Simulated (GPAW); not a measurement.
# CrTe4Au: which magnetic order is lowest, part 2 of 2

Wanted: the moments of CrTe4Au and the energy of each order that was tried.

GPAW 26.7.0; PBE with U = 3.5 eV on Cr d; plane waves with GPAW's PAW setups, scalar-relativistic.

So far. Step 2 (Run 1 (ferro +)): After 19 cycles the largest moment stands at 3.40 μB.

**3. Run 2 (antiferro q=(1/2,0,0) +-)**

Another pattern of signs weighs the neighbour shells otherwise.

The cell is doubled to 12 atoms to hold this order. Its mesh is chosen so that both cells sample the same points.

Contents of order2.py:

```python
import json
import numpy as np
from ase import Atoms
from ase.parallel import paropen, parprint
from gpaw import GPAW

atoms = Atoms(['Cr', 'Cr', 'Te', 'Te', 'Te', 'Te', 'Te', 'Te', 'Te', 'Te', 'Au', 'Au'],
    cell=[[11.21579835, 0.0, 0.0],
         [0.0, 4.04164281, 0.0],
         [-0.14487785, 0.0, 7.57168336]],
    scaled_positions=[[0.0, 0.5, 0.5],
         [0.5, 0.5, 0.5],
         [0.39257234, 0.5, 0.16999537],
         [0.89257234, 0.5, 0.16999537],
         [0.35134264, 0.0, 0.61605974],
         [0.85134264, 0.0, 0.61605974],
         [0.10742766, 0.5, 0.83000463],
         [0.60742765, 0.5, 0.83000463],
         [0.14865737, 0.0, 0.38394026],
         [0.64865737, 0.0, 0.38394026],
         [0.0, 0.0, 0.0],
         [0.5, 0.0, 0.0]],
    pbc=True,
    magmoms=[3.0, -3.0, 0.0, 0.0, 0.0, 0.0, 0.0, 0.0, 0.0, 0.0, 0.0, 0.0])
atoms.calc = GPAW(mode={'name': 'pw', 'ecut': 550},
    xc='PBE',
    kpts={'size': (3, 6, 6), 'gamma': True},
    occupations={'name': 'fermi-dirac', 'width': 0.05},
    convergence={'density': 1e-05, 'energy': 1e-05},
    maxiter=200,
    setups={'Cr': ':d,3.5'},
    symmetry={'tolerance': 1e-4},
    txt='order2.txt')
e = atoms.get_potential_energy(force_consistent=True)
res = {'free_energy': e, 'energy_sigma0': atoms.get_potential_energy(), 'fermi_energy': atoms.calc.get_fermi_level()}
res['moments'] = atoms.get_magnetic_moments().tolist()
res['total'] = atoms.get_magnetic_moment()
parprint('site moments (muB):', np.round(res['moments'], 3))
parprint(f"total moment: {res['total']:.3f} muB")
parprint(f'free energy: {e:.6f} eV')
atoms.calc.write('order2.gpw')
with paropen('results.json', 'w') as f:
    json.dump(res, f)
```

Launch:

```bash
$ OMP_NUM_THREADS=1 mpirun -n 4 gpaw python order2.py > order2.log
```

Numbers of over 12 decimals in the logs are rounded to 6 here.

The program printed:

```text
site moments (muB): [ 3.427e+00 -3.427e+00  6.200e-02 -6.200e-02  1.360e-01 -1.360e-01
 -6.200e-02  6.200e-02 -1.360e-01  1.360e-01 -2.000e-03  2.000e-03]
total moment: 0.000 muB
free energy: -50.271617 eV

--- order2.txt ---
Input parameters:
  mode=PW(ecut=550),
  convergence={'density': 1e-05, 'energy': 1e-05},
  kpts=MonkhorstPack(size=(3, 6, 6), gamma=True),
  maxiter=200,
  occupations=Occupations(name='fermi-dirac', width=0.05),
  setups={'Cr': ':d,3.5'},
  symmetry=Symmetry(tolerance=0.0001),
  xc=XC(name='PBE')

Diagonalizing LCAO Hamiltonian
Converting LCAO to pw mode

            Te           Te

         Cr      Te    Cr      Te

            Te           Te
                    Te            Te

       Au            Au

Atoms  # Å, Bohr magnetons
|    | symbol |         x |        y |        z |    initial magnetic moments |
|----|--------|-----------|----------|----------|-----------------------------|
|  0 |     Cr | -0.072439 | 2.020821 | 3.785842 | ( 0.0000,  0.0000,  3.0000) |
|  1 |     Cr |  5.535460 | 2.020821 | 3.785842 | ( 0.0000,  0.0000, -3.0000) |
|  2 |     Te |  4.378384 | 2.020821 | 1.287151 | ( 0.0000,  0.0000,  0.0000) |
|  3 |     Te |  9.986283 | 2.020821 | 1.287151 | ( 0.0000,  0.0000,  0.0000) |
|  4 |     Te |  3.851335 | 0.000000 | 4.664609 | ( 0.0000,  0.0000,  0.0000) |
|  5 |     Te |  9.459234 | 0.000000 | 4.664609 | ( 0.0000,  0.0000,  0.0000) |
|  6 |     Te |  1.084638 | 2.020821 | 6.284532 | ( 0.0000,  0.0000,  0.0000) |
|  7 |     Te |  6.692537 | 2.020821 | 6.284532 | ( 0.0000,  0.0000,  0.0000) |
|  8 |     Te |  1.611687 | 0.000000 | 2.907074 | ( 0.0000,  0.0000,  0.0000) |
|  9 |     Te |  7.219586 | 0.000000 | 2.907074 | ( 0.0000,  0.0000,  0.0000) |
| 10 |     Au |  0.000000 | 0.000000 | 0.000000 | ( 0.0000,  0.0000,  0.0000) |
| 11 |     Au |  5.607899 | 0.000000 | 0.000000 | ( 0.0000,  0.0000,  0.0000) |

Unit cell  # Å
| periodic |         x |        y |        z |   lengths |    angles |
|----------|-----------|----------|----------|-----------|-----------|
|      yes | 11.215798 | 0.000000 | 0.000000 | 11.215798 | 90.000000 |
|      yes |  0.000000 | 4.041643 | 0.000000 |  4.041643 | 91.096173 |
|      yes | -0.144878 | 0.000000 | 7.571683 |  7.573069 | 90.000000 |

Number of symmetries: 4

BZ-sampling:
  Number of BZ points: 108
  Number of IBZ points: 40

  Monkhorst-Pack size: [3, 6, 6]
  Monkhorst-Pack shift: [0.0, 0.083333, 0.083333]

Plane wave coefficients: 10088
Cutoff: 550.0 eV

Spin-components: 2 (collinear spins)
Bands:           54
Projectors:      64
Spin-degeneracy: 1
Datatype:        complex128

Parallelization:
  kpt:    4
  domain: 1
  band:   1

Density:
  Valence electrons: 82.0
  Components: 2
  Grid points: [63 24 42]
  Charge: 0.0  # |e|

Potential:
  Grid points: [63 24 42]

[... setups left out ...]
Reference energy: -2568686.764589  # eV

eigensolver:
  PPCG
  Converge bands: occupied
  niter=2

density mixing:
  MSR1-Mixer
  Pratt-step length: 0.05
  Maximum mixing coefficient: 0.75
  Old densities: 10
  SVD Regularization: 0.005
  Good broyden scale: 1.0
  Trust region scale: 1.0
  Backstep threshold: 4.0
  History deletion threshold: 6.0
  Fourier metric: weight=20.0, sigma=0.015

occupation numbers:
  Fermi-Dirac:
    width: 0.0500  # eV

poisson solver:
  ecut: 4400.0  # eV

xc functional:
  name: PBE with 2 nearest neighbor stencil

convergence criteria:
- Maximum integral of absolute [dens]ity change: 1e-05 electrons / valence electron
- Maximum [total energy] change in last 3 cyles: 1e-05 eV / valence electron
- Maximum integral of absolute [eigenst]ate change: 4e-08 eV^2 / valence electron
maximum number of iterations: 200

SCF iterations
|iter     |      energy | eigst |  dens |  magmom |
|---------|-------------|-------|-------|---------|
|iter:   1|       0s |  -56.091050 | +0.25 |       |  +0.0000|
|iter:   2|      14s |  -49.324258 | -0.94 | -0.71 |  +0.0000|
|iter:   3|      28s |  -48.606088 | -1.59 | -0.87 |  +0.0000|
|iter:   4|      42s |  -48.914617 | -1.66 | -0.97 |  +0.0000|
|iter:   5|      56s |  -49.684650 | -2.11 | -1.13 |  +0.0000|
|iter:   6|      70s |  -50.168527 | -1.88 | -1.33 |  +0.0000|
|iter:   7|      85s |  -50.246189 | -2.24 | -1.71 |  +0.0000|
|iter:   8|      99s |  -50.257172 | -2.86 | -2.10 |  +0.0000|
|iter:   9|     112s |  -50.261298 | -3.52 | -2.43 |  -0.0000|
|iter:  10|     127s |  -50.263481 | -3.87 | -2.65 |  +0.0001|
|iter:  11|     141s |  -50.264113 | -3.95 | -2.64 |  -0.0001|
|iter:  12|     155s |  -50.266011 | -3.46 | -2.72 |  -0.0000|
|iter:  13|     169s |  -50.263198 | -3.94 | -2.60 |  -0.0000|
|iter:  14|     183s |  -50.263267 | -5.52 | -3.33 |  -0.0001|
|iter:  15|     197s |  -50.263312c| -5.85 | -3.53 |  +0.0001|
|iter:  16|     212s |  -50.263333c| -5.78 | -3.70 |  -0.0000|
|iter:  17|     226s |  -50.263335c| -6.42 | -4.16 |  +0.0000|
|iter:  18|     240s |  -50.263337c| -6.90 | -4.45 |  -0.0000|
|iter:  19|     254s |  -50.263340c| -7.28 | -4.52 |  +0.0000|
|iter:  20|     265s |  -50.263341c| -7.53c| -4.71 |  +0.0000|
|iter:  21|     272s |  -50.263342c| -7.73c| -4.98 |  +0.0000|
|iter:  22|     279s |  -50.263343c| -7.89c| -5.34c|  +0.0000|

Converged in 22 steps
Energy contributions relative to reference atoms: (reference = -2568686.764589)

Energy contributions:
  Kinetic:          41.871748
  Coulomb:         -49.192995
  Zero:              1.560230
  External:          0.000000
  Xc:              -44.494051
  Entropy:          -0.016548
  Spinorbit:         0.000000
  ----------------------------
  Free energy:     -50.271617
  Extrapolated:    -50.263343

dipole moment: (-64.643939, -96.980036, -52.451327)  # |e|*Ang

Total magnetic moment: (0.000000, 0.000000, 0.000001)

Local magnetic moments
|        x |        y |         z |
|----------|----------|-----------|
| 0.000000 | 0.000000 |  3.426677 |  # Cr   0
| 0.000000 | 0.000000 | -3.426677 |  # Cr   1
| 0.000000 | 0.000000 |  0.062303 |  # Te   2
| 0.000000 | 0.000000 | -0.062303 |  # Te   3
| 0.000000 | 0.000000 |  0.135956 |  # Te   4
| 0.000000 | 0.000000 | -0.135955 |  # Te   5
| 0.000000 | 0.000000 | -0.062303 |  # Te   6
| 0.000000 | 0.000000 |  0.062303 |  # Te   7
| 0.000000 | 0.000000 | -0.135955 |  # Te   8
| 0.000000 | 0.000000 |  0.135956 |  # Te   9
| 0.000000 | 0.000000 | -0.001731 |  # Au  10
| 0.000000 | 0.000000 |  0.001732 |  # Au  11

Fermi level: 6.089
Eigenvalues  # (at kpt = [0.000, 0.000, 0.000])
| band index |      eig [eV] | occ [0-1] |      eig [eV] | occ [0-1] |
|------------|---------------|-----------|---------------|-----------|
|          0 |        -6.825 |     1.000 |        -6.825 |     1.000 |
|        ... |               |           |               |           |
|         33 |         4.438 |     1.000 |         4.438 |     1.000 |
|         34 |         4.637 |     1.000 |         4.637 |     1.000 |
|         35 |         4.804 |     1.000 |         4.804 |     1.000 |
|         36 |         4.873 |     1.000 |         4.873 |     1.000 |
|         37 |         5.397 |     1.000 |         5.397 |     1.000 |
|         38 |         5.812 |     0.996 |         5.812 |     0.996 |
|         39 |         5.929 |     0.961 |         5.929 |     0.961 |
|         40 |         6.062 |     0.629 |         6.062 |     0.629 |
|         41 |         6.755 |     0.000 |         6.755 |     0.000 |
|         42 |         7.100 |     0.000 |         7.100 |     0.000 |
|         43 |         7.413 |     0.000 |         7.413 |     0.000 |
|         44 |         7.659 |     0.000 |         7.659 |     0.000 |
|         45 |         7.670 |     0.000 |         7.670 |     0.000 |
|         46 |         7.890 |     0.000 |         7.890 |     0.000 |
|         47 |         8.546 |     0.000 |         8.546 |     0.000 |
|         48 |         8.749 |     0.000 |         8.749 |     0.000 |
|        ... |               |           |               |           |
|         53 |        10.434 |     0.000 |        10.435 |     0.000 |

No gap
No difference between direct/indirect transitions
```

It took 5.1 min on 4 MPI ranks of Intel Xeon Platinum 8488C (Sapphire Rapids), shared host; peak memory 2.2 GiB.

Spin moment in the augmentation sphere by atom:

| atom | spin moment in the augmentation sphere (μB) |
| --- | --- |
| Cr1 | 3.43 |
| Cr2 | -3.43 |
| Te3 | 0.06 |
| Te4 | -0.06 |
| Te5 | 0.14 |
| Te6 | -0.14 |
| Te7 | -0.06 |
| Te8 | 0.06 |
| Te9 | -0.14 |
| Te10 | 0.14 |
| Au11 | 0.00 |
| Au12 | 0.00 |

Numbers from this step:

```
magnetization : 0 μB
final state   : antiferromagnetic
```

It lies 47.8 meV a seeded atom under the first start, and its largest moment is 3.43 μB against 3.40 μB.

**4. Run 3 (no spin polarisation)**

A run without seeds gives the energy of the state without moments.

Contents of nospin.py:

```python
import json
import numpy as np
from ase import Atoms
from ase.parallel import paropen, parprint
from gpaw import GPAW

atoms = Atoms(['Cr', 'Te', 'Te', 'Te', 'Te', 'Au'],
    cell=[[5.60789917, 0.0, 0.0],
         [0.0, 4.04164281, 0.0],
         [-0.14487785, 0.0, 7.57168336]],
    scaled_positions=[[0.0, 0.5, 0.5],
         [0.78514469, 0.5, 0.16999537],
         [0.70268527, 0.0, 0.61605974],
         [0.21485531, 0.5, 0.83000463],
         [0.29731473, 0.0, 0.38394026],
         [0.0, 0.0, 0.0]],
    pbc=True)
atoms.calc = GPAW(mode={'name': 'pw', 'ecut': 550},
    xc='PBE',
    kpts={'size': (6, 6, 6), 'gamma': True},
    occupations={'name': 'fermi-dirac', 'width': 0.05},
    convergence={'density': 1e-05, 'energy': 1e-05},
    maxiter=200,
    setups={'Cr': ':d,3.5'},
    symmetry={'tolerance': 1e-4},
    txt='nospin.txt')
e = atoms.get_potential_energy(force_consistent=True)
res = {'free_energy': e, 'energy_sigma0': atoms.get_potential_energy(), 'fermi_energy': atoms.calc.get_fermi_level()}
parprint(f'free energy: {e:.6f} eV')
atoms.calc.write('nospin.gpw')
with paropen('results.json', 'w') as f:
    json.dump(res, f)
```

Launch:

```bash
$ OMP_NUM_THREADS=1 mpirun -n 4 gpaw python nospin.py > nospin.log
```

The program printed:

```text
free energy: -22.116976 eV

--- nospin.txt ---
Input parameters:
  mode=PW(ecut=550),
  convergence={'density': 1e-05, 'energy': 1e-05},
  kpts=MonkhorstPack(size=(6, 6, 6), gamma=True),
  maxiter=200,
  occupations=Occupations(name='fermi-dirac', width=0.05),
  setups={'Cr': ':d,3.5'},
  symmetry=Symmetry(tolerance=0.0001),
  xc=XC(name='PBE')

Diagonalizing LCAO Hamiltonian
Converting LCAO to pw mode

            Te

[...]
|        ... |               |           |
|         11 |         2.766 |     2.000 |
|         12 |         3.391 |     2.000 |
|         13 |         3.630 |     2.000 |
|         14 |         3.699 |     2.000 |
[...]
|         24 |         8.684 |     0.000 |
|         25 |         9.144 |     0.000 |
|         26 |         9.285 |     0.000 |
|        ... |               |           |
|         28 |        10.602 |     0.000 |

No gap
No difference between direct/indirect transitions

[key lines of the parts left out:]
Free energy:     -22.116976
Converged in 31 steps
dipole moment: (-32.461047, -48.487978, -26.232054)  # |e|*Ang
Fermi level: 5.563
```

Wall time 100 s (4 MPI ranks); peak memory 1.2 GiB.

Numbers from this step:

```
final state : non-magnetic (no spin polarisation)
```

It lies 2971 meV a seeded atom over the first start.

**5. Energies of the orders**

These are free energies at a smearing of 0.05 eV, so its entropy term is in the differences. They are divided by the number of seeded atoms, so that cells of unlike size compare. Wavevectors q in the names are fractions of the reciprocal vectors of the first run's cell.

Orders:

| start | final state | typed order kept | energy over the lowest (meV a seeded atom) | largest site moment (μB) | net moment (μB a primitive cell) | mesh matched | CPU time (s) |
| --- | --- | --- | --- | --- | --- | --- | --- |
| ferro + | ferromagnetic | yes | 47.79 | 3.395 | 3.073 | yes | 517 |
| antiferro q=(1/2,0,0) +- | antiferromagnetic | yes | 0 | 3.427 | 0 | yes | 1211 |
| no spin polarisation | non-magnetic | - | 3019 | 0 | 0 | yes | 398 |

**6. Summary of results**

| Item | Value |
| --- | --- |
| lowest state found | antiferromagnetic (typed antiferro q=(1/2,0,0) +-) |
| largest site moment | 3.43 μB |
| next state | ferromagnetic, 47.8 meV a seeded atom higher |
| run without spin seeds, over the lowest | 3019 meV a seeded atom |

In words: The lowest state found is antiferromagnetic, reached from the start antiferro q=(1/2,0,0) +-, with moments up to 3.43 μB. The next state costs 48 meV a seeded atom. Under a U a spinless open shell is left with part-filled orbitals, which the U penalises, so its energy is no clean measure of what the moments gain. Only 3 starts are shown; other collinear patterns, canted and longer-period orders are not.

[Logs and program files are shortened in this print: banners, set-up blocks, solver, clock and traceback lines can be left out without a mark of their own.]

[Logs are printed without paths, hosts, clocks, repeated set-up lines and the standing remarks that a program may print on its own settings, such as how far it seeks lower states.]

[Hosts, paths, dates, database ids (printed as entryN), source tags and the programs' standing remarks are cut or masked in the printed files.]

[Where a cell is said to come from a database of computed structures, the database is the Materials Project.]
